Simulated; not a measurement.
# Angle-resolved view of the (110) face of fcc Al (8-atom slab)

How far below the vacuum do the levels of the (110) face of fcc Al (8-atom slab) lie, and where along the normal do they sit?

Measurements to set the runs against:
- Work function, clean Al(110): 4.28 eV (quoted literature experimental value). Quoted in “Microstructure, Corrosion and Mechanical Properties of TiC Particles/Al-5Mg Composite Fillers for Tungsten Arc Welding of 5083 Aluminum Alloy”, 2019, pmc:6766326.

Method: DFT, PBEsol, plane-wave PAW, default files, scalar-relativistic.

### 1. The structure

Symmetry: Fm-3m, No. 225, cubic system. The conventional cell has a = 4.050 Å, b = 4.050 Å, c = 4.050 Å, α = 90.00°, β = 90.00°, γ = 90.00°. Al has 12 Al at 2.86 Å nearest.

### 2. The crystal that the slab is cut from

The crystal itself, as given and without relaxation, is the reference for what the surface changes.

The input, input.yaml:

```yaml
crystal:
  lattice:
    - [0.0, 2.024805, 2.024805]
    - [2.024805, 0.0, 2.024805]
    - [2.024805, 2.024805, 0.0]
  atoms:
    - { symbol: Al, position: [0.0, 0.0, 0.0] }
kpoints:
  mp_grid: { grid: [10, 10, 10] }
scf:
  occupations: { method: fermi_dirac, width: 0.05 }
  n_extra_bands: 4
hamiltonian:
  xc: pbesol
  pseudopotentials: { kind: paw }
output:
  forces: true
  stress: true
```

Command:

```sh
dft run input.yaml --threads 8 --pin off --max-ram 23552MiB --backend cpu --events-out ev --progress --plain --runs-dir out
```

Numbers of over 12 decimals in the logs are rounded to 6 here.

The program printed:

```text
scf.n_extra_bands = 4 over 2 filled bands (N_el = 3.0): the run solves 6 bands
Engine: dft, aarch64-unknown-linux-gnu
Pseudopotentials: kind: paw
Pseudopotential: Al, paw, valence charge 3, recommended cutoff 420 eV (normal), Al.paw
Functional definition: PBEsol
  exchange = pbesol_x
  correlation = pbesol_c
Crystal: 1 atoms, lattice volume = 16.603 Å³
Basis set: ecut = 420 eV, 331 PW (Γ), exchange–correlation on 40×40×40 points (8 copies of the dense FFT grid, shifted against one another)
Bands: 6, of which v1, the nominal top of the filled ones, is band 2 counted from 1 (1 counted from 0)
Symmetry: 48 space group operations
Space group: Fm-3m (ITA 225), of the structure as read, at distance tolerance 2.6e-5 Å
k-points: 47 of 1000
Non-local potential: Al, projectors of the file, l = 0: 2, l = 1: 2, l = 2: 1
PAW form: soft (Blöchl's): semilocal exchange-correlation on the pseudo side does not see the compensation charge
PAW frozen core: Al, regenerated for the run's functional, and the local potential with it (the file was generated under x = pbe(κ = 0.804, μ = 0.219515), c = pbe(β = 0.066725))
PAW one-centre angular grid: Al, 110 points (default); XC on 64 Gauss nodes
Initial density: superposition of atomic densities (neutral atoms: chi_scale 0, normalization atom), corrected by the library's trained network
Initial wavefunctions: pseudopotential atomic-orbital guess
Functional: x = pbesol(κ = 0.804, μ = 0.123457), c = pbesol(β = 0.046)
SCF iter   1: F=—  HF=-524.529124 eV  |F-HF|=—  |Δ(HF+E_count)|=         —  Δρ=9.86e-4  dr2=1.18e-4  ethr=1.77e-3  ⟨swp⟩=4.8  Hψ=2459  notcnv=0
preconditioner: auto → none  [metal: Δε(μ)=0.055 eV  Ē_g=13.099 eV  σ=0.050 eV  W_gap=0.26  n_scr=0 (ndim 8)  ℏωp=15.8 eV  f_vac=0.000  D(μ)=0.99/eV (n_scr^D=14)]
SCF iter   2: F=—  HF=-524.529120 eV  |F-HF|=—  |Δ(HF+E_count)|=   3.29e-6  Δρ=4.95e-4  dr2=2.94e-5  ethr=3.92e-6  ⟨swp⟩=1.5  Hψ=686  notcnv=0
SCF iter   3: F=—  HF=-524.529135 eV  |F-HF|=—  |Δ(HF+E_count)|=   1.50e-5  Δρ=2.63e-5  dr2=1.28e-7  ethr=9.81e-7  ⟨swp⟩=1.0  Hψ=263  notcnv=0
iter 4 did not close the SCF: its close was put off for the readings that it lacked (scf_convergence_deferred on its scf_iter line)
SCF iter   4: F=-524.529135 eV  HF=-524.529135 eV  |F-HF|=1.36e-9  |Δ(HF+E_count)|=   3.58e-8  Δρ=8.14e-6  dr2=9.52e-9  ethr=4.27e-9  ⟨swp⟩=1.6  Hψ=299  notcnv=0
iter 5 did not close the SCF: its close was put off for the readings that it lacked (scf_convergence_deferred on its scf_iter line)
SCF iter   5: F=-524.529135 eV  HF=-524.529135 eV  |F-HF|=7.62e-12  |Δ(HF+E_count)|=  9.25e-10  Δρ=5.32e-7  dr2=4.30e-11  ethr=3.17e-10  ⟨swp⟩=1.1  Hψ=267  notcnv=0
SCF iter   6: F=-524.529135 eV  HF=-524.529135 eV  |F-HF|=3.41e-13  |Δ(HF+E_count)|=  1.14e-13  Δρ=3.60e-8  dr2=1.04e-13  ethr=1.43e-12  ⟨swp⟩=1.0  Hψ=684  notcnv=0
SCF 1 converged in 6 iterations: F = -524.529135 eV  dr2 = 1.04e-13
  greatest PAW one-centre occupation: 0.449 electrons in one spin orbital (limit 2), on the Al atom at site 0 (counted from 0), in its partial waves of l = 0
SCF converged after 6 iterations
Free energy (F): -524.529135 eV
Harris-Foulkes:  -524.529135 eV  (|F-HF|=3.41e-13)
Internal energy: -524.521762 eV  (E = F + TS)
E sigma→0 (E₀):  -524.525449 eV
Entropy (-TS):   -0.007373 eV (-7.373 meV/atom)
Fermi energy:    7.947829 eV
--- Per-component energies (eV) ---
  E_band       = 10.273546
  E_kinetic    = 22.741913
  E_local      = 9.683210  (includes V_loc(G=0)·N_el)
  E_nonlocal   = 10.333417
  E_hartree    = 0.099112
  E_xc         = -39.348652
  E_vxc        = -29.089122  (∫ρ·V_xc dr)
  E_paw        = -454.686847  (= ΣΔE_a)
  E_vpaw       = -3.594093  (= ΣTr[D̂ρ^β])
  E_aug_tail   = -0.000003  (compensation charges beyond the density's cutoff)
  E_ewald      = -73.363052
  E_core_change = 0.019139  (= ΣΔE_core)
  E_smearing   = -0.007373  (= −TS)
  E_closure    = 0.000000  (closes the sum)
  Σ components = -524.529135   (vs F -524.529135, Δ=0.00e0)
--- Forces (eV/Å), atoms counted from 1 ---
  atom   1  Al    -0.00000000    -0.00000000     0.00000000
  max |Σ_I F_I| component: 3.70e-32 eV/Å
--- Stress (GPa, compression-positive) ---
       -2.024730      -0.000000      -0.000000
       -0.000000      -2.024730       0.000000
       -0.000000      -0.000000      -2.024730
  P = ⅓ Tr σ = -2.0247 GPa (-20.247 kbar)
```

It took 0.76 s on 8 threads of Arm Neoverse V1, shared host; peak memory 0.25 GiB.

Reading the cycles: dr2 is the Hartree energy of the density residual (eV), the measure of convergence; HF is the Harris–Foulkes estimate of the energy, which meets the free energy F at convergence.

This step gave:

```yaml
free_energy: -524.5291 eV
energy_at_zero_smearing: -524.5254 eV
smearing_term_ts: 0.007373 eV
fermi_energy: 7.948 eV
symmetry_operations: 48
pressure: -2.025 GPa
```

At -2.0 GPa the cell is away from the equilibrium volume of this level: left free, it would shrink.

### 3. Relaxing the atoms

System of this step: Al. The cell holds 8 atoms: 8 Al. Its edges and angles: a = 4.050 Å, b = 2.864 Å, c = 26.022 Å, α = 90.0°, β = 90.0°, γ = 90.0°. It derives from Al. How the cell was made: stoichiometric; both faces alike. Regions: L1, 1 atom (1 Al); L2, 1 atom (1 Al); L3, 1 atom (1 Al); mid, 2 atoms (2 Al); rest, 3 atoms (3 Al). Vacuum lies along c.

Levels and vacuum steps follow bond lengths, so the atoms are relaxed first. 2 atoms are held to stand for the bulk.

The input, input.yaml:

```yaml
crystal:
  lattice:
    - [4.04961, 0.0, 0.0]
    - [0.0, 2.8635066922, 0.0]
    - [0.0, 0.0, 26.0222734226]
  atoms:
    - { symbol: Al, position: [1.0, 0.0, 0.692571057] }
    - { symbol: Al, position: [0.5, 0.5, 0.637550755] }
    - { symbol: Al, position: [1.0, 0.0, 0.582530453] }
    - { symbol: Al, position: [0.5, 0.5, 0.527510151] }
    - { symbol: Al, position: [1.0, 0.0, 0.472489849] }
    - { symbol: Al, position: [0.5, 0.5, 0.417469547] }
    - { symbol: Al, position: [1.0, 0.0, 0.362449245] }
    - { symbol: Al, position: [0.5, 0.5, 0.307428943] }
kpoints:
  mp_grid: { grid: [8, 10, 1] }
scf:
  occupations: { method: fermi_dirac, width: 0.05 }
  n_extra_bands: 8
hamiltonian:
  xc: pbesol
  pseudopotentials: { kind: paw }
output:
  forces: true
  write_potential: true
  volumetric_format: []
relax:
  f_tol: 0.03
  max_steps: 45
  constraints: [{ sites: [3, 4] }]
```

The program printed:

```text
[...]
Crystal: 8 atoms, lattice volume = 301.757 Å³
Basis set: ecut = 420 eV, 5903 PW (Γ), exchange–correlation on 60×40×360 points (8 copies of the dense FFT grid, shifted against one another)
Bands: 20, of which v1, the nominal top of the filled ones, is band 12 counted from 1 (11 counted from 0)
Symmetry: 8 space group operations
[...]
k-points: 30 of 80
[...]
SCF iter   1: F=—  HF=-4194.710286 eV  |F-HF|=—  |Δ(HF+E_count)|=         —  Δρ=1.19e-3  dr2=2.78e-2  ethr=1.77e-3  ⟨swp⟩=9.9  Hψ=4324  notcnv=0  defer=4
[...]
SCF iter   6: F=-4194.710412 eV  HF=-4194.710412 eV  |F-HF|=1.12e-8  |Δ(HF+E_count)|=   1.13e-7  Δρ=1.32e-6  dr2=1.02e-8  ethr=1.39e-9  ⟨swp⟩=8.4  Hψ=4436  notcnv=0
SCF 1 converged in 6 iterations: F = -4194.710412 eV  dr2 = 1.02e-8
[...]
relax step   1: F+E_penalty+E_count = -4194.71041239 eV  Δ(F+E_penalty+E_count) = +0.000e0 eV  max|allowed force component| = 2.616e-1 eV/Å  Δτ_max = 0.0000 Å  (6 SCF iters, dr2 threshold 2.25e-5 eV, accepted)
[...]
iter 1 solved again at ethr=2.86e-4 eV; its pass at ethr=3.10e-3 eV (dr2=6.86e-2 eV) is discarded
[...]
SCF iter   5: F=-4194.737534 eV  HF=-4194.737534 eV  |F-HF|=7.79e-8  |Δ(HF+E_count)|=   8.21e-7  Δρ=3.96e-6  dr2=5.41e-8  ethr=6.92e-9  ⟨swp⟩=9.2  Hψ=4403  notcnv=0
SCF 2 converged in 5 iterations: F = -4194.737534 eV  dr2 = 5.41e-8
[...]
relax step   2: F+E_penalty+E_count = -4194.73753377 eV  Δ(F+E_penalty+E_count) = -2.712e-2 eV  max|allowed force component| = 8.689e-2 eV/Å  Δτ_max = 0.0715 Å  (5 SCF iters, dr2 threshold 4.28e-6 eV, accepted)
SCF iter   1: F=—  HF=-4194.740206 eV  |F-HF|=—  |Δ(HF+E_count)|=         —  Δρ=4.38e-4  dr2=3.56e-3  ethr=2.97e-4  ⟨swp⟩=2.6  Hψ=1603  notcnv=0  defer=39
[...]
SCF iter   5: F=-4194.739622 eV  HF=-4194.739622 eV  |F-HF|=3.40e-9  |Δ(HF+E_count)|=   2.12e-7  Δρ=1.59e-6  dr2=3.06e-8  ethr=4.17e-10  ⟨swp⟩=10.7  Hψ=4212  notcnv=0
SCF 3 converged in 5 iterations: F = -4194.739622 eV  dr2 = 3.06e-8
relax step   3: F+E_penalty+E_count = -4194.73962218 eV  Δ(F+E_penalty+E_count) = -2.088e-3 eV  max|allowed force component| = 2.899e-3 eV/Å  Δτ_max = 0.0201 Å  (5 SCF iters, accepted)
NSCF: frozen V_eff on 30 k-points
the band table was solved once a step of the walk had ended and its energy, with any forces and stress, was formed, with the checks that follow a solve (5440 applications of the Hamiltonian). They found nothing against the state; the energy, forces and stress were not computed again (output.eigenvalues in the input reference)
WARN: The output density's exchange-correlation potential varies sharply where the density is thin. Do not read a vacuum level from v_tot or v_xc, or from such a field of the output density. On a cell that repeats whose density bears no net charge and no dipole along the vacuum's axis use v_es (v_loc + v_h of the components); under efield.dipole_correction with no amplitude use v_es + v_field, which holds any externa [...]
SCF converged after 5 iterations
Free energy (F): -4194.739622 eV
[...]
Internal energy: -4194.715370 eV  (E = F + TS)
E sigma→0 (E₀):  -4194.727496 eV
Entropy (-TS):   -0.024253 eV (-3.032 meV/atom)
Fermi energy:    1.163623 eV
[...]
--- Forces (eV/Å), atoms counted from 1 ---
  atom   1  Al     0.00000000     0.00000000    -0.00187295
  atom   2  Al     0.00000000     0.00000000    -0.00221348
  atom   3  Al     0.00000000     0.00000000    -0.00289895
  atom   4  Al     0.00000000     0.00000000     0.18188076
  atom   5  Al     0.00000000     0.00000000    -0.18188076
  atom   6  Al     0.00000000     0.00000000     0.00289895
  atom   7  Al     0.00000000     0.00000000     0.00221348
  atom   8  Al     0.00000000     0.00000000     0.00187295
  max |Σ_I F_I| component: 2.99e-17 eV/Å
--- Band table (eV; the first three rows and the last of 30) ---
  k-point 0: bands = [... 8 lower, -0.1729, -0.1527, 0.1933, 0.5622, 1.5174, 1.7996, 2.1760, 3.4274, ... 4 higher]
  k-point 1: bands = [... 8 lower, -0.0005, 0.0066, 0.3581, 0.7321, 1.6758, 1.9647, 2.3062, 3.5804, ... 4 higher]
  k-point 2: bands = [... 8 lower, 0.4213, 0.4657, 0.8526, 1.2026, 1.3914, 2.2441, 2.3661, 2.4600, ... 4 higher]
  k-point 29: bands = [... 8 lower, -1.4914, -1.4914, -1.1251, -1.1251, -0.0347, -0.0347, 0.7988, 0.7988, ... 4 higher]
--- Relaxed structure (3 steps of the walk, 3 accepted, 0 SCFs on fresh bases) ---
  F+E_penalty+E_count = -4194.73962218 eV   max|allowed force component| = 2.899e-3 eV/Å
  atoms:
    - { symbol: Al, position: [1.0, 0, 0.690595] }
    - { symbol: Al, position: [0.5, 0.500000, 0.639851] }
    - { symbol: Al, position: [1.0, 0.0, 0.583245] }
    - { symbol: Al, position: [0.5, 0.500000, 0.527510151] }
    - { symbol: Al, position: [1.0, 0.0, 0.472490] }
    - { symbol: Al, position: [0.5, 0.500000, 0.416755] }
    - { symbol: Al, position: [1.0, 0.0, 0.360149] }
    - { symbol: Al, position: [0.5, 0.500000, 0.309405] }
```

Run time: 5.2 s. Hardware: 8 threads; peak memory 0.78 GiB.

Step by step:

| step | energy less that of the first step (eV) | largest force component (eV/Å) |
| --- | --- | --- |
| 1 | 0.0000 | 0.2616 |
| 2 | -0.0271 | 0.0869 |
| 3 | -0.0292 | 0.0029 |

The run keeps the 8 symmetry operations that it works with, so distortions that break them were not tested.

The atoms that moved most (Å):

```csv
atom,dx,dy,dz,length
Al7,0.000,0.000,-0.060,0.060
Al2,0.000,0.000,0.060,0.060
Al8,0.000,0.000,0.051,0.051
Al1,0.000,0.000,-0.051,0.051
Al6,0.000,0.000,-0.019,0.019
Al3,0.000,0.000,0.019,0.019
```

This step gave:

```yaml
free_energy: -4194.7396 eV
energy_at_zero_smearing: -4194.7275 eV
smearing_term_ts: 0.02425 eV
fermi_energy: 1.164 eV
symmetry_operations: 8
work_function_upper_face: 4.179 eV
work_function_lower_face: 4.179 eV
```

The relaxation ends 3.7 meV an atom lower, with a largest force component of 0.0029 eV/Å on the free atoms.

### 4. Bands by layer

This is the main run. States are solved along the surface zone's path and weighed by where they lie along the normal, since photoemission sees the top layers.

The input, input.yaml:

```yaml
crystal:
  lattice:
    - [4.04961, 0.0, 0.0]
    - [0.0, 2.8635066922, 0.0]
    - [0.0, 0.0, 26.0222734226]
  atoms:
    - { symbol: Al, position: [1.0, 0.0, 0.690595128] }
    - { symbol: Al, position: [0.5, 0.5, 0.63985087] }
    - { symbol: Al, position: [1.0, 0.0, 0.5832447512] }
    - { symbol: Al, position: [0.5, 0.5, 0.527510151] }
    - { symbol: Al, position: [1.0, 0.0, 0.472489849] }
    - { symbol: Al, position: [0.5, 0.5, 0.4167552488] }
    - { symbol: Al, position: [1.0, 0.0, 0.36014913] }
    - { symbol: Al, position: [0.5, 0.5, 0.309404872] }
kpoints:
  mp_grid: { grid: [10, 14, 1] }
scf:
  occupations: { method: fermi_dirac, width: 0.05 }
  n_extra_bands: 10
hamiltonian:
  xc: pbesol
  pseudopotentials: { kind: paw }
output:
  forces: true
  write_potential: true
  volumetric_format: []
  dos:
    projected: true
    de: 0.05
    e_range: [-30, 12]
    method: { smearing: { sigma: 0.15, scheme: gaussian } }
  eigenstates:
    kpoints:
      - [0.5, 0.0, 0.0]
      - [0.45, 0.0, 0.0]
      - [0.4, 0.0, 0.0]
      - [0.35, 0.0, 0.0]
      - [0.3, 0.0, 0.0]
      - [0.25, 0.0, 0.0]
      # [... 40 more points ...]
      - [0.5, 0.07142857, 0.0]
      - [0.5, 0.03571429, 0.0]
    e_range: [-8.0, 4.0]
    unfold:
      supercell_matrix: [[1, 0, 0], [0, 1, 0], [0, 0, 1]]
      layers:
        axis: 3
        edges: [0.15569, 0.388452, 0.420953, 0.579047, 0.611548, 0.844309]
```

The program printed:

```text
[...]
Crystal: 8 atoms, lattice volume = 301.757 Å³
Basis set: ecut = 420 eV, 5903 PW (Γ), exchange–correlation on 60×40×360 points (8 copies of the dense FFT grid, shifted against one another)
Bands: 22, of which v1, the nominal top of the filled ones, is band 12 counted from 1 (11 counted from 0)
Symmetry: 8 space group operations
[...]
k-points: 48 of 140
[...]
SCF iter   1: F=—  HF=-4194.702091 eV  |F-HF|=—  |Δ(HF+E_count)|=         —  Δρ=1.14e-3  dr2=6.02e-3  ethr=1.77e-3  ⟨swp⟩=9.4  Hψ=7354  notcnv=0  defer=24
[...]
SCF iter   6: F=-4194.703143 eV  HF=-4194.703143 eV  |F-HF|=1.75e-8  |Δ(HF+E_count)|=   3.11e-7  Δρ=1.35e-6  dr2=8.80e-9  ethr=4.17e-10  ⟨swp⟩=19.2  Hψ=9233  notcnv=0
SCF 1 converged in 6 iterations: F = -4194.703143 eV  dr2 = 8.80e-9
[...]
SCF converged after 6 iterations
Free energy (F): -4194.703143 eV
[...]
Internal energy: -4194.672359 eV  (E = F + TS)
E sigma→0 (E₀):  -4194.687751 eV
Entropy (-TS):   -0.030784 eV (-3.848 meV/atom)
Fermi energy:    1.152205 eV
[...]
--- Forces (eV/Å), atoms counted from 1 ---
  atom   1  Al     0.00000000     0.00000000    -0.01767647
  atom   2  Al     0.00000000     0.00000000    -0.04568080
  atom   3  Al     0.00000000     0.00000000    -0.03739118
  atom   4  Al     0.00000000     0.00000000     0.13626780
  atom   5  Al     0.00000000     0.00000000    -0.13626780
  atom   6  Al     0.00000000     0.00000000     0.03739118
  atom   7  Al     0.00000000     0.00000000     0.04568080
  atom   8  Al     0.00000000     0.00000000     0.01767647
  max |Σ_I F_I| component: 0.00e0 eV/Å
--- Band table (eV; the first three rows and the last of 48) ---
  k-point 0: bands = [... 8 lower, -0.1466, -0.1461, 0.2058, 0.5718, 1.5247, 1.8104, 2.1867, 3.4389, ... 6 higher]
  k-point 1: bands = [... 8 lower, -0.0648, -0.0579, 0.2899, 0.6588, 1.6067, 1.8946, 2.2571, 3.5181, ... 6 higher]
  k-point 2: bands = [... 8 lower, 0.1722, 0.2019, 0.5422, 0.9148, 1.8271, 2.1474, 2.3886, 3.2280, ... 6 higher]
  k-point 47: bands = [... 8 lower, -1.4794, -1.4794, -1.1084, -1.1084, -0.0235, -0.0235, 0.8026, 0.8026, ... 6 higher]
```

Wall time 6.7 s (8 threads); peak memory 0.92 GiB; 46 s of CPU time.

This step gave:

```yaml
free_energy: -4194.7031 eV
energy_at_zero_smearing: -4194.6878 eV
smearing_term_ts: 0.03078 eV
fermi_energy: 1.152 eV
zero_of_energy: Fermi level
share_of_occupied_states_in_no_projected_shell: 0.0153 of the occupied states in the window
dos_at_the_fermi_level: 3.885 states/eV/cell
work_function_upper_face: 4.181 eV
work_function_lower_face: 4.181 eV
```

A(k,E), total over k along the path and E. Zero: Fermi level.

Ten even steps from '_' (0.0 eV⁻¹) to '@' (5.7 eV⁻¹), each cell a mean:
```
______::..::------..++==----##------________::==..++..______
__::..--::::______==--====**====..::****::--++::--##**______
==..----==::....--**++::==++==%%@@****__++==::**--::..++++++
::--..__==--==++++++++++**----++====__========..==--______..
________..--====::..--##--++::__**--::++::..__==**..________
________..==____..==%%==++--..__--****++++==++::##==________
__::----::..--====++==--==::....==##++__..::..==--..**..____
++..::....::==**##==**::::..::++--**--==::::++##______++****
..::..__::==++--::::::--__..::____::**::====--##--__________
______....::::--::::..++--__________==@@++==**..----________
__::..::....::::--..--....--::____--##==--==##--__----______
....----::::....::--__..--::::++##--__==**##++==____--**--..
++......--==----..______==..::________####%%::..--______==**
__::__..::..__________::......____..++::%%++--__----________
__::::::::__________::____==::..==**::--++%%::::__----______
....--::..________::..____::::**::__--++======--..__--**::__
==....==----::--::______....--__..==--**..__++::==______==**
__::..::______________::__..==**##--**______::++__==________
..----______________..____..::==++++__________==--..++..____
==..==::__________::..__..__..--______________::**==__++****
::--....--::::::--____......::__________________--====____..
..++________..________::__::______________________====**::__
```
Columns: k along the path (Å⁻¹) from 0 to 3.75; rows upwards: E (eV) from -7.7 to 2.44.

A(k,E), top over k along the path and E. Zero: Fermi level.

Ten even steps from '0' (0.00 eV⁻¹) to '9' (1.73 eV⁻¹), each cell a mean:
```
000112223144234333000023151000
022212000424443412662352365000
413442113562443597605427311665
231023444454522544044441410001
000013442127232042252104500000
000003001463421015645452540000
033310334433321146401213116100
512111456341212533242256000566
121024421212012000424434200000
000112232104300000284340330000
021111111130132003633452032000
113321002300321563026723003531
411134331000222000056611300035
020120000002111001515430220000
021210000020031146223522022000
103200000210012620341143102520
411322222000103004320032400035
021100000002023562200014040000
132000000010012222000002315100
412100000110101100000001430566
220122122001111000000000133001
130000100002010000000000023520
```
Columns: k along the path (Å⁻¹) from 0 to 3.75; rows upwards: E (eV) from -7.7 to 2.44.

[end of part 1 of 3]

[Logs are printed without paths, hosts, clocks, repeated set-up lines and the standing remarks that a program may print on its own settings, such as how far it seeks lower states.]

[Hosts, paths, dates, database ids (printed as entryN), source tags and the programs' standing remarks are cut or masked in the printed files.]

[Maps of the electrostatic potential energy from the program leave out the sawtooth potential of an applied field or a dipole correction, so their vacuum need not be flat; work functions include it.]
